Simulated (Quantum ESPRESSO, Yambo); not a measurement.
Two runs on LiCl (Fm-3m).

```xyz
2
Lattice="0.0000 2.5715 2.5715 2.5715 0.0000 2.5715 2.5715 2.5715 0.0000" Properties=species:S:1:pos:R:3 pbc="T T T"
Li    0.0000    0.0000    0.0000
Cl    2.5715    2.5715    2.5715
```

The cell and positions come from the Crystallography Open Database and are kept as given unless a step says otherwise.

The first (Yambo, G0W0 on PBE, norm-conserving files, 6×6×6 mesh, 168 bands, screening to 231.3 eV, Godby-Needs plasmon pole) moved the gap on the mesh from 6.28 eV to 9.03 eV.

**Question.** What gap does the second give (Yambo, one-shot Hartree-Fock on PBE, norm-conserving files, 6×6×6 mesh, 168 bands, static)?

15.00 eV, that is +5.97 eV from the first. Without screening, exchange opens the gap far too much.

Measured cost of this study's runs, whether or not they are used above (LiCl, 2 atoms, cutoff 66 Ry), all on 4 MPI ranks of Arm Neoverse V1, shared host:

| program | run | level | k-mesh | bands | wall time |
| --- | --- | --- | --- | --- | --- |
| Quantum ESPRESSO's pw.x | SCF | PBE | 8×8×8 | – | 3.4 s |
| Quantum ESPRESSO's pw.x | states at fixed density | PBE | 6×6×6 | 406 | 63 s |

Each time is that of one step. Some steps read the files of earlier runs, which need not all be listed here.

[Paths, hosts, dates, memory and timing lines, banners, echoed tables and standing remarks are left out of the program output.]

[Logs are printed without paths, hosts, clocks, repeated set-up lines and the standing remarks that a program may print on its own settings, such as how far it seeks lower states.]

[Runs of the session that timed out or met a known fault of the program may be left out.]

[Hosts, paths, dates, database ids (printed as entryN), source tags and the programs' standing remarks are cut or masked in the printed files.]

[This study's Quantum ESPRESSO runs used version 7.5.]
